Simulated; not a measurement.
## Charge state −1 of Mg_i (8-fold void) in MgO (Fm-3m)

Wanted: the geometry of Mg_i (8-fold void) at charge −1 in MgO (Fm-3m), and the states that it brings. We take a cell of 54 host atoms with 1 Mg put in.

Method: plane-wave PAW DFT, r2SCAN; relaxation and single points of a defect supercell at fixed charge in a uniform background.

## 1. Starting point

The cell holds 55 atoms: 28 Mg and 27 O. Cell: a = 8.925 Å, b = 8.925 Å, c = 8.925 Å, α = 60.0°, β = 60.0°, γ = 60.0°. It derives from MgO (space group Fm-3m). Nearest the centre at fractional (0.250, 0.250, 0.917): Mg55 at 0.00 Å, Mg25 at 1.82 Å, O2 at 1.82 Å, Mg19 at 1.82 Å, O24 at 1.82 Å, O12 at 1.82 Å, Mg7 at 1.82 Å, Mg29 at 1.82 Å. The cell carries charge −1.

Coordinates:

```xyz
55
Lattice="0.0000 6.3112 6.3112 6.3112 0.0000 6.3112 6.3112 6.3112 0.0000" Properties=species:S:1:pos:R:3 pbc="T T T"
Mg    0.0000    0.0000    0.0000
O     2.1037    2.1037    2.1037
Mg    2.1037    2.1037    0.0000
O     4.2075    4.2075    2.1037
Mg    4.2075    4.2075    0.0000
O     6.3112    6.3112    2.1037
Mg    2.1037    0.0000    2.1037
O     4.2075    2.1037    4.2075
Mg    4.2075    2.1037    2.1037
O     6.3112    4.2075    4.2075
Mg    6.3112    4.2075    2.1037
O     8.4150    6.3112    4.2075
Mg    4.2075    0.0000    4.2075
O     6.3112    2.1037    6.3112
Mg    6.3112    2.1037    4.2075
O     8.4150    4.2075    6.3112
Mg    8.4150    4.2075    4.2075
O    10.5187    6.3112    6.3112
Mg    0.0000    2.1037    2.1037
O     2.1037    4.2075    4.2075
Mg    2.1037    4.2075    2.1037
O     4.2075    6.3112    4.2075
Mg    4.2075    6.3112    2.1037
O     6.3112    8.4150    4.2075
Mg    2.1037    2.1037    4.2075
O     4.2075    4.2075    6.3112
Mg    4.2075    4.2075    4.2075
O     6.3112    6.3112    6.3112
Mg    6.3112    6.3112    4.2075
O     8.4150    8.4150    6.3112
Mg    4.2075    2.1037    6.3112
O     6.3112    4.2075    8.4150
Mg    6.3112    4.2075    6.3112
O     8.4150    6.3112    8.4150
Mg    8.4150    6.3112    6.3112
O    10.5187    8.4150    8.4150
Mg    0.0000    4.2075    4.2075
O     2.1037    6.3112    6.3112
Mg    2.1037    6.3112    4.2075
O     4.2075    8.4150    6.3112
Mg    4.2075    8.4150    4.2075
O     6.3112   10.5187    6.3112
Mg    2.1037    4.2075    6.3112
O     4.2075    6.3112    8.4150
Mg    4.2075    6.3112    6.3112
O     6.3112    8.4150    8.4150
Mg    6.3112    8.4150    6.3112
O     8.4150   10.5187    8.4150
Mg    4.2075    4.2075    8.4150
O     6.3112    6.3112   10.5187
Mg    6.3112    6.3112    8.4150
O     8.4150    8.4150   10.5187
Mg    8.4150    8.4150    8.4150
O    10.5187   10.5187   10.5187
Mg    7.3631    7.3631    3.1556
```

The host's dielectric constants go in as inputs: 3.24 for the electrons alone, 10.37 with the ions, from a response run on this crystal (DFPT, PBEsol) at that run's own cell.

The cell's shortest repeat is 8.9 Å.

The run is spin-polarised, with the moment locked to 1 μB.

## 2. Relaxation, r2SCAN

Each atom starts 0.05 Å or so off its site in a random direction: a symmetric start keeps its symmetry, and would miss off-centre moves and Jahn–Teller distortions. Forces are taken at one point at (¼, ¼, ¼). The cell holds 1 electron more than the neutral one, with a uniform background that keeps it neutral on the whole. The electron count is odd, so at least one spin is unpaired; this run locks the moment at 1 μB.

qm1_M1.relax/input.yaml

```yaml
crystal:
  lattice:
    - [0.0, 2.10374764, 2.10374764]
    - [2.10374764, 0.0, 2.10374764]
    - [2.10374764, 2.10374764, 0.0]
  atoms:
    - { symbol: Mg, position: [0.0, 0.0, 0.0] }
    - { symbol: O, position: [0.5, 0.5, 0.5] }
  supercell: [3, 3, 3]
  defects: [{ interstitial: { symbol: Mg, position: [0.25, 0.25, 0.916667] } }]
total_charge: -1
basis:
  ecutwfc: 500
  xc_grid: 2
hamiltonian:
  xc: r2scan
  pseudopotentials: { kind: paw, paw: { folder: soft_1 } }
kpoints:
  mp_grid: { grid: [1, 1, 1], shift: [0.25, 0.25, 0.25] }
magnetization:
  spin_polarized: true
  initial_magnetization: 1
  spin_locking: { lock_magnetization: hard }
scf:
  occupations: { method: fixed }
  max_iter: 80
output:
  forces: true
  charged_corrections: { epsilon: 3.24, static_epsilon: 10.37 }
relax:
  f_tol: 0.02
  max_steps: 80
  random_displacement: { amplitude: 0.05, seed: 1103 }
checkpoint:
  write: "../qm1_M1.relax.run"
  compress: false
  write_wavefunctions: true
  write_every: 100000
```

Command:

```bash
dft run input.yaml --threads 4 --pin off --max-ram 7536MiB --backend cpu --events-out ev --progress --plain --runs-dir out
```

Numbers of over 12 decimals in the logs are rounded to 6 here.

Output:

```text
[... repeated set-up lines and file paths are left out, and long positions are rounded to six places ...]
Warning: This run holds its total moment fixed (magnetization.spin_locking.lock_magnetization: hard) and mixes its density by anderson or broyden (scf.mixing.algorithm, typed or taken by auto). [...]
Engine: dft, x86_64-unknown-linux-gnu
Pseudopotentials: kind: paw
Pseudopotential: Mg, paw, valence charge 10, recommended cutoff 500 eV (meta_gga), soft_1/Mg.paw
Pseudopotential: O, paw, valence charge 6, recommended cutoff 500 eV (meta_gga), soft_1/O.paw
Functional definition: r2SCAN
  parameter k0 = 0.174
  parameter k1 = 0.065
  parameter a1 = 4.9479
  exchange = r2scan_x(k0 = k0, k1 = k1, a1 = a1)
  correlation = r2scan_c
Crystal: 55 atoms, lattice volume = 502.776 Å³
Basis set: ecut = 500 eV, 12675 PW (Γ), exchange–correlation on 144×144×144 points (8 copies of the dense FFT grid, shifted against one another)
Bands: 277, of which v1, the nominal top of the filled ones, is band 222 counted from 1 (221 counted from 0)
Symmetry: 1 space group operations
k-points: 1
Non-local potential: Mg, projectors of the file, l = 0: 3, l = 1: 2, l = 2: 1
Non-local potential: O, projectors of the file, l = 0: 2, l = 1: 2, l = 2: 1
PAW form: soft (Blöchl's): semilocal exchange-correlation on the pseudo side does not see the compensation charge
PAW frozen core: Mg, regenerated for the run's functional (the file was generated under x = pbe(κ = 0.804, μ = 0.219515), c = pbe(β = 0.066725))
PAW frozen core: O, regenerated for the run's functional (the file was generated under x = pbe(κ = 0.804, μ = 0.219515), c = pbe(β = 0.066725))
PAW one-centre angular grid: Mg, 302 points (default); XC on 224 Gauss nodes
PAW one-centre angular grid: O, 302 points (default); XC on 160 Gauss nodes
Initial density: superposition of atomic densities (chi_scale 0.1, normalization cell, long waves kept (reshape's long-wave potential 0.24 eV rms))
Starting moments: Σ|m| = 1 μB on 55 of 55 sites
Initial wavefunctions: pseudopotential atomic-orbital guess
Functional: x = r2scan, c = r2scan; τ floored in thin density (d = 2e-4 eV/Å³)
SCF iter   1: F=—  HF=-69334.845940 eV  |F-HF|=—  |Δ(HF+E_count)|=         —  Δρ=3.84e-2 (↑3.50e-2 ↓3.84e-2)  dr2=1.66e1  dr2_τ=5.03e-1  dr2_m=3.69e-2  M=1.000 μB ∫|m|=1.004 μB  β_m=1.20  ethr=3.10e-3  ⟨swp⟩=5.0  Hψ=1812  notcnv=0  defer=104
preconditioner: auto → Resta (q_TF=auto, 2.671 Å⁻¹)  ε∞=3.6  [insulator: Δε(μ)=0.485 eV  Ē_g=13.215 eV  n_scr=168 (ndim 8)  ℏωp=21.3 eV  f_vac=0.000  ε∞_Penn≈3.6]
spin=Collinear: Resta preconditioning applied to the charge; magnetization (m = ρ↑ − ρ↓) channel mixes plain (no charge-response kernel on spin).
SCF iter   2: F=—  HF=-69340.169973 eV  |F-HF|=—  |Δ(HF+E_count)|=    5.32e0  Δρ=2.60e-2 (↑2.60e-2 ↓2.54e-2)  dr2=8.50e0  dr2_τ=7.52e-2  dr2_m=1.88e-3  M=1.000 μB ∫|m|=1.064 μB  β_m=1.20  ethr=3.10e-3  ⟨swp⟩=3.5  Hψ=1018  notcnv=0  defer=103  κ⁻¹=1.0e0(r=1)
SCF iter   3: F=—  HF=-69343.421384 eV  |F-HF|=—  |Δ(HF+E_count)|=    3.25e0  Δρ=9.60e-3 (↑8.93e-3 ↓9.60e-3)  dr2=1.18e0  dr2_τ=2.12e-2  dr2_m=4.27e-3  M=1.000 μB ∫|m|=1.091 μB  β_m=1.20  ethr=1.92e-3  ⟨swp⟩=4.0  Hψ=874  notcnv=0  defer=103  κ⁻¹=1.1e-1(r=2)
SCF iter   4: F=—  HF=-69344.441289 eV  |F-HF|=—  |Δ(HF+E_count)|=    1.02e0  Δρ=4.19e-3 (↑4.04e-3 ↓4.19e-3)  dr2=1.93e-1  dr2_τ=3.15e-3  dr2_m=1.83e-3  M=1.000 μB ∫|m|=1.078 μB  β_m=1.20  ethr=2.67e-4  ⟨swp⟩=3.5  Hψ=988  notcnv=0  defer=105  κ⁻¹=9.3e-3(r=3)
SCF iter   5: F=—  HF=-69344.524074 eV  |F-HF|=—  |Δ(HF+E_count)|=   8.28e-2  Δρ=1.92e-3 (↑1.92e-3 ↓1.84e-3)  dr2=4.41e-2  dr2_τ=6.45e-4  dr2_m=1.03e-3  M=1.000 μB ∫|m|=1.065 μB  β_m=1.20  ethr=4.37e-5  ⟨swp⟩=5.0  Hψ=915  notcnv=0  defer=107  κ⁻¹=3.6e-3(r=4)
SCF iter   6: F=—  HF=-69344.548354 eV  |F-HF|=—  |Δ(HF+E_count)|=   2.43e-2  Δρ=8.13e-4 (↑7.62e-4 ↓8.13e-4)  dr2=9.54e-3  dr2_τ=1.28e-4  dr2_m=1.67e-4  M=1.000 μB ∫|m|=1.065 μB  β_m=1.20  ethr=9.96e-6  ⟨swp⟩=4.5  Hψ=914  notcnv=0  defer=107  κ⁻¹=1.1e-3(r=5)
SCF iter   7: F=—  HF=-69344.554630 eV  |F-HF|=—  |Δ(HF+E_count)|=   6.28e-3  Δρ=3.71e-4 (↑3.70e-4 ↓3.71e-4)  dr2=1.40e-3  dr2_τ=2.67e-5  dr2_m=3.92e-5  M=1.000 μB ∫|m|=1.067 μB  β_m=1.20  ethr=2.15e-6  ⟨swp⟩=3.0  Hψ=974  notcnv=0  defer=107  κ⁻¹=1.2e-4(r=6)
SCF iter   8: F=—  HF=-69344.557147 eV  |F-HF|=—  |Δ(HF+E_count)|=   2.52e-3  Δρ=1.92e-4 (↑1.92e-4 ↓1.67e-4)  dr2=4.30e-4  dr2_τ=7.42e-6  dr2_m=1.34e-5  M=1.000 μB ∫|m|=1.067 μB  β_m=1.20  ethr=3.15e-7  ⟨swp⟩=3.0  Hψ=684  notcnv=0  defer=107  κ⁻¹=2.6e-5(r=7)
SCF iter   9: F=—  HF=-69344.557469 eV  |F-HF|=—  |Δ(HF+E_count)|=   3.22e-4  Δρ=1.29e-4 (↑1.29e-4 ↓1.13e-4)  dr2=2.17e-4  dr2_τ=3.36e-6  dr2_m=3.16e-6  M=1.000 μB ∫|m|=1.067 μB  β_m=1.20  ethr=9.71e-8  ⟨swp⟩=3.0  Hψ=683  notcnv=0  defer=107  κ⁻¹=4.8e-6(r=8)
SCF iter  10: F=—  HF=-69344.557688 eV  |F-HF|=—  |Δ(HF+E_count)|=   2.19e-4  Δρ=6.11e-5 (↑5.86e-5 ↓6.11e-5)  dr2=4.84e-5  dr2_τ=8.00e-7  dr2_m=4.04e-7  M=1.000 μB ∫|m|=1.067 μB  β_m=1.20  ethr=4.90e-8  ⟨swp⟩=3.0  Hψ=907  notcnv=0  defer=107  κ⁻¹=2.9e-6(r=8)
SCF iter  11: F=—  HF=-69344.557760 eV  |F-HF|=—  |Δ(HF+E_count)|=   7.23e-5  Δρ=2.55e-5 (↑2.55e-5 ↓2.21e-5)  dr2=6.71e-6  dr2_τ=1.25e-7  dr2_m=4.71e-7  M=1.000 μB ∫|m|=1.067 μB  β_m=1.20  ethr=2.26e-9  ⟨swp⟩=2.5  Hψ=1851  notcnv=0  κ⁻¹=5.0e-6(r=8)
SCF iter  12: F=—  HF=-69344.557767 eV  |F-HF|=—  |Δ(HF+E_count)|=   6.48e-6  Δρ=1.62e-5 (↑1.62e-5 ↓1.45e-5)  dr2=2.74e-6  dr2_τ=5.46e-8  dr2_m=7.79e-8  M=1.000 μB ∫|m|=1.067 μB  β_m=1.20  ethr=1.51e-9  ⟨swp⟩=4.5  Hψ=1500  notcnv=0  κ⁻¹=9.5e-6(r=8)
SCF iter  13: F=-69344.557770 eV  HF=-69344.557769 eV  |F-HF|=3.90e-7  |Δ(HF+E_count)|=   2.59e-6  Δρ=6.42e-6 (↑6.42e-6 ↓6.34e-6)  dr2=3.89e-7  dr2_τ=1.11e-8  dr2_m=9.47e-9  M=1.000 μB ∫|m|=1.067 μB  ethr=6.19e-10  ⟨swp⟩=4.5  Hψ=1452  notcnv=0
SCF 1 converged in 13 iterations: F = -69344.557770 eV  dr2 = 3.89e-7
  greatest PAW one-centre occupation: 1.001 electrons in one spin orbital (limit 2), on the Mg atom at site 54 (counted from 0), in its partial waves of l = 1
relax step   1: F+E_penalty+E_count = -69344.55776956 eV  Δ(F+E_penalty+E_count) = +0.000e0 eV  max|allowed force component| = 6.355e0 eV/Å  Δτ_max = 0.0000 Å  (13 SCF iters, dr2 threshold 1.00e-5 eV, accepted)
[... the SCF cycles and remarks between the steps are left out from here to the last step ...]
relax step   2: F+E_penalty+E_count = -69349.49810685 eV  Δ(F+E_penalty+E_count) = -4.940e0 eV  max|allowed force component| = 3.714e0 eV/Å  Δτ_max = 0.1672 Å  (10 SCF iters, dr2 threshold 1.00e-4 eV, accepted)
[...]
SCF iter   2: F=—  HF=-69353.667177 eV  |F-HF|=—  |Δ(HF+E_count)|=   5.00e-4  Δρ=3.30e-4 (↑3.30e-4 ↓3.04e-4)  dr2=1.43e-3  dr2_τ=2.23e-5  dr2_m=4.44e-6  M=1.000 μB ∫|m|=1.135 μB  β_m=1.20  ethr=7.14e-7  ⟨swp⟩=2.0  Hψ=987  notcnv=0  defer=107  κ⁻¹=1.0e0(r=1)
SCF iter   3: F=—  HF=-69353.667325 eV  |F-HF|=—  |Δ(HF+E_count)|=   1.48e-4  Δρ=1.79e-4 (↑1.75e-4 ↓1.79e-4)  dr2=4.17e-4  dr2_τ=7.10e-6  dr2_m=4.40e-7  M=1.000 μB ∫|m|=1.136 μB  β_m=1.20  ethr=3.22e-7  ⟨swp⟩=2.0  Hψ=855  notcnv=0  defer=107  κ⁻¹=6.0e-2(r=2)
SCF iter   4: F=—  HF=-69353.667465 eV  |F-HF|=—  |Δ(HF+E_count)|=   1.41e-4  Δρ=6.13e-5 (↑5.73e-5 ↓6.13e-5)  dr2=4.71e-5  dr2_τ=6.64e-7  dr2_m=1.23e-6  M=1.000 μB ∫|m|=1.136 μB  β_m=1.20  ethr=9.42e-8  ⟨swp⟩=2.0  Hψ=852  notcnv=0  defer=98  κ⁻¹=3.5e-3(r=3)
SCF iter   5: F=—  HF=-69353.668090 eV  |F-HF|=—  |Δ(HF+E_count)|=   6.25e-4  Δρ=2.11e-5 (↑2.11e-5 ↓2.05e-5)  dr2=6.50e-6  dr2_τ=7.42e-8  dr2_m=2.87e-7  M=1.000 μB ∫|m|=1.136 μB  β_m=1.20  ethr=1.06e-8  ⟨swp⟩=3.0  Hψ=854  notcnv=0  defer=94  κ⁻¹=5.0e-4(r=4)
SCF iter   6: F=—  HF=-69353.668095 eV  |F-HF|=—  |Δ(HF+E_count)|=   4.07e-6  Δρ=1.28e-5 (↑1.20e-5 ↓1.28e-5)  dr2=2.19e-6  dr2_τ=2.42e-8  dr2_m=4.45e-8  M=1.000 μB ∫|m|=1.135 μB  β_m=1.20  ethr=1.47e-9  ⟨swp⟩=3.0  Hψ=853  notcnv=0  defer=95  κ⁻¹=2.2e-4(r=5)
SCF iter   7: F=—  HF=-69353.668095 eV  |F-HF|=—  |Δ(HF+E_count)|=   7.52e-7  Δρ=5.58e-6 (↑5.58e-6 ↓5.49e-6)  dr2=4.31e-7  dr2_τ=4.70e-9  dr2_m=1.06e-8  M=1.000 μB ∫|m|=1.135 μB  β_m=1.20  ethr=4.94e-10  ⟨swp⟩=3.0  Hψ=853  notcnv=0  defer=95  κ⁻¹=2.2e-5(r=6)
SCF iter   8: F=—  HF=-69353.668096 eV  |F-HF|=—  |Δ(HF+E_count)|=   4.10e-7  Δρ=2.68e-6 (↑2.48e-6 ↓2.68e-6)  dr2=9.33e-8  dr2_τ=1.10e-9  dr2_m=5.33e-9  M=1.000 μB ∫|m|=1.136 μB  β_m=1.20  ethr=2.26e-11  ⟨swp⟩=4.0  Hψ=1675  notcnv=0  κ⁻¹=1.0e-5(r=7)
SCF iter   9: F=-69353.668096 eV  HF=-69353.668096 eV  |F-HF|=1.07e-8  |Δ(HF+E_count)|=   1.48e-7  Δρ=1.13e-6 (↑1.13e-6 ↓1.09e-6)  dr2=1.69e-8  dr2_τ=2.49e-10  dr2_m=4.18e-10  M=1.000 μB ∫|m|=1.136 μB  ethr=2.11e-11  ⟨swp⟩=4.5  Hψ=1624  notcnv=0
SCF 10 converged in 9 iterations: F = -69353.668096 eV  dr2 = 1.69e-8
relax step  10: F+E_penalty+E_count = -69353.66809583 eV  Δ(F+E_penalty+E_count) = -6.825e-4 eV  max|allowed force component| = 1.561e-2 eV/Å  Δτ_max = 0.0125 Å  (9 SCF iters, accepted)
NSCF: frozen V_eff on 1 k-points
the band table was solved once a step of the walk had ended and its energy, with any forces and stress, was formed, with the checks that follow a solve (2261 applications of the Hamiltonian). They found nothing against the state; [...]
iter 1 solved again at ethr=3.82e-12 eV; its pass at ethr=3.10e-3 eV (dr2=1.69e-8 eV) is discarded
SCF iter   1: F=—  HF=-69353.668096 eV  |F-HF|=—  |Δ(HF+E_count)|=         —  Δρ=1.13e-6 (↑1.13e-6 ↓1.09e-6)  dr2=1.69e-8  dr2_τ=2.49e-10  dr2_m=4.18e-10  M=1.000 μB ∫|m|=1.136 μB  β_m=1.20  ethr=3.82e-12  ⟨swp⟩=1.0  Hψ=1540  notcnv=0
SCF iter   2: F=-69353.668096 eV  HF=-69353.668096 eV  |F-HF|=6.08e-9  |Δ(HF+E_count)|=   8.25e-9  Δρ=8.12e-7 (↑8.12e-7 ↓7.69e-7)  dr2=9.33e-9  dr2_τ=1.22e-10  dr2_m=8.00e-11  M=1.000 μB ∫|m|=1.135 μB  ethr=3.81e-12  ⟨swp⟩=3.0  Hψ=1178  notcnv=0
SCF 11 converged in 2 iterations: F = -69353.668096 eV  dr2 = 9.33e-9
NSCF: frozen V_eff on 1 k-points
the band table was solved once a step of the walk had ended and its energy, with any forces and stress, was formed, with the checks that follow a solve (1607 applications of the Hamiltonian). They found nothing against the state; [...]
SCF converged after 2 iterations
Stability not checked: this state was not tested for a lower state beside it, because the mixer in use, unlike msr1, does not test its closes by its own steps (another_mixer; see scf.mixing.algorithm and scf.lower_state_search)
Magnetization: 1.0000 μB (222.0000 up, 221.0000 down)
Absolute magnetization: 1.1273 μB (∫|ρ↑−ρ↓|, with the PAW one-centre terms)
Spin contamination: 0.0159 ħ² per cell (⟨S²⟩ above its minimum at these occupations)
Per-site moments (μB) at R_I (Å): [(0.00227509, 0.798470), (0.00586732, 0.881567), (0.00327178, 0.859475), [... 52 left out ...]
Free energy (F): -69353.668096 eV
Harris-Foulkes:  -69353.668096 eV  (|F-HF|=6.08e-9)
Internal energy: -69353.668096 eV  (E = F + TS)
E sigma→0 (E₀):  -69353.668096 eV
Fermi energy:    14.524678 (↑ 14.524678, ↓ 13.560946) eV
--- Per-component energies (eV) ---
  E_band       = -8601.410497
  E_kinetic    = 6728.709331
  E_local      = -47068.844635  (includes V_loc(G=0)·N_el)
  E_nonlocal   = 6863.973407
  E_hartree    = 15679.511713
  E_xc         = -2712.998612
  E_vxc        = -3908.626059  (∫ρ·V_xc dr)
  E_paw        = -12966.065006  (= ΣΔE_a)
  E_vpaw       = -2824.623938  (= ΣTr[D̂ρ^β])
  E_aug_tail   = 0.006890  (compensation charges beyond the density's cutoff)
  E_vtau       = 248.971266  (kinetic-family band-sum trace: ∫τ·v_τ [+ j·A + Jᵃ·Aᵃ] dr)
  E_ewald      = -35876.364947
  E_core_change = -1.596236  (= ΣΔE_core)
  E_smearing   = -0.000000  (= −TS)
  E_closure    = -0.000000  (closes the sum)
  E_deformation_potential = -18.821053  (in the stress; not in F)
  Σ components = -69353.668096   (vs F -69353.668096, Δ=0.00e0)
--- Forces (eV/Å), atoms counted from 1 ---
  atom   1  Mg     0.00229301     0.00084915     0.00103589
  atom   2  O     -0.00260342     0.00533993    -0.00161080
  [... 3 atoms left out ...]
  atom   6  O     -0.00950369     0.01035131    -0.00396065
  atom   7  Mg    -0.00136611    -0.00290843     0.00044489
  atom   8  O      0.00252371     0.00080938     0.00057729
  [... 3 atoms left out ...]
  atom  12  O      0.00196195     0.00126665     0.00657211
  [... 6 atoms left out ...]
  atom  19  Mg     0.00549508     0.00056071    -0.00116507
  [... 4 atoms left out ...]
  atom  24  O      0.00179473    -0.00083252    -0.00886949
  atom  25  Mg     0.00093939     0.00167907    -0.00300132
  [... 3 atoms left out ...]
  atom  29  Mg    -0.00435433     0.00763078     0.00447643
  [... 25 atoms left out ...]
  atom  55  Mg     0.00646573     0.00008775    -0.00244441
  max |Σ_I F_I| component: 5.62e-3 eV/Å
--- Charged-cell corrections in eV (Makov–Payne, q = -1.000 e, ε = 10.370) ---
  F (periodic)     = -69353.668096  (uncorrected; the corrections below are reported, never added to it)
  E_corr1          = +0.252188  (monopole, q²α_M/2εL)
  F Makov-Payne    = -69353.415908  (F + E_corr1; no measured alignment; for a localised charge, not one spread in a band: unchecked)
  no potential alignment in this run, which stands beside a crystal: run the host's input off dft write-host-input, and read the two finished runs by dft place-levels (neither reads a slab, a wire or a sheet, whose cell leaves a vacuum)
--- Band table (eV) ---
  k-point 0 ↑: bands = ["-67.1690", "-67.1612", "-67.1462", "-67.1394", [... 269 left out ...] "21.6654", "21.7671", "21.7930", "21.9101"]
  k-point 0 ↓: bands = ["-67.1668", "-67.1591", "-67.1453", "-67.1386", [... 269 left out ...] "21.7298", "21.7971", "21.8378", "21.9398"]
--- Relaxed structure (10 steps of the walk, 10 accepted, 0 SCFs on fresh bases) ---
  F+E_penalty+E_count = -69353.66809583 eV   max|allowed force component| = 1.561e-2 eV/Å
  atoms:
    - { symbol: Mg, position: [-0.005338, -0.005162, 0.007214] }
    - { symbol: O, position: [0.168355, 0.168467, 0.161081] }
    [... 3 atoms left out ...]
    - { symbol: O, position: [0.147678, 0.148219, 0.863722] }
    - { symbol: Mg, position: [-0.026673, 0.336789, 0.019611] }
    - { symbol: O, position: [0.162315, 0.500855, 0.171714] }
    [... 3 atoms left out ...]
    - { symbol: O, position: [0.146955, 0.507669, 0.862850] }
    [... 6 atoms left out ...]
    - { symbol: Mg, position: [0.336735, -0.026624, 0.019565] }
    [... 4 atoms left out ...]
    - { symbol: O, position: [0.507793, 0.147210, 0.862633] }
    - { symbol: Mg, position: [0.336761, 0.336873, 0.019731] }
    [... 3 atoms left out ...]
    - { symbol: Mg, position: [0.381567, 0.381990, 0.520331] }
    [... 25 atoms left out ...]
    - { symbol: Mg, position: [0.281293, 0.281273, 0.823105] }
```

Elapsed: 5.8 min, on 4 threads of Intel Xeon Platinum 8259CL at 2.50GHz (Skylake/Cascade Lake), shared host; peak memory 2.5 GiB; 22 min of CPU time.

Relaxation path:

```
step  energy less that of the first step (eV)  largest force component (eV/Å)
   1                                   0.0000                          6.3546
   2                                  -4.9403                          3.7143
   3                                  -7.6006                          2.0109
   4                                  -8.6114                          0.8686
   5                                  -8.7204                          0.5482
   6                                  -8.8265                          0.5120
   7                                  -9.0230                          0.2694
   8                                  -9.0978                          0.1276
   9                                  -9.1096                          0.0287
  10                                  -9.1103                          0.0156
```

The atoms that moved most (Å, from the sites as typed, ahead of the random displacement, the mean shift of all atoms taken out):

```
atom      dx      dy      dz  length
Mg29  -0.619  -0.621   0.615   1.071
Mg55  -0.396  -0.395   0.398   0.686
  O6   0.073   0.070  -0.233   0.254
 O12   0.232   0.060  -0.073   0.251
 O24   0.060   0.232  -0.071   0.250
Mg25   0.144   0.144   0.047   0.210
Mg19  -0.047   0.143  -0.144   0.208
 Mg7   0.143  -0.046  -0.144   0.208
```

The largest force component ends at 0.0156 eV/Å, within the tolerance of 0.02 eV/Å. The energy fell by 9.11 eV, counted from the randomly displaced start.

Neighbours of Mg55 at the end:

```
atom  distance (Å)
 O24         1.875
 O12         1.875
  O6         1.875
Mg29         2.207
Mg25         2.357
Mg19         2.358
 Mg7         2.359
  O2         2.463
```

[end of part 1 of 3]

[Logs are printed without paths, hosts, clocks, repeated set-up lines and the standing remarks that a program may print on its own settings, such as how far it seeks lower states.]

[Hosts, paths, dates, database ids (printed as entryN), source tags and the programs' standing remarks are cut or masked in the printed files.]

[A defect's name tells the site on which it was built; relaxed atoms can leave that site.]

[For some hosts the program warned that the k-mesh of the response run may be too coarse for force constants and the static dielectric constant; such warnings are not shown here.]
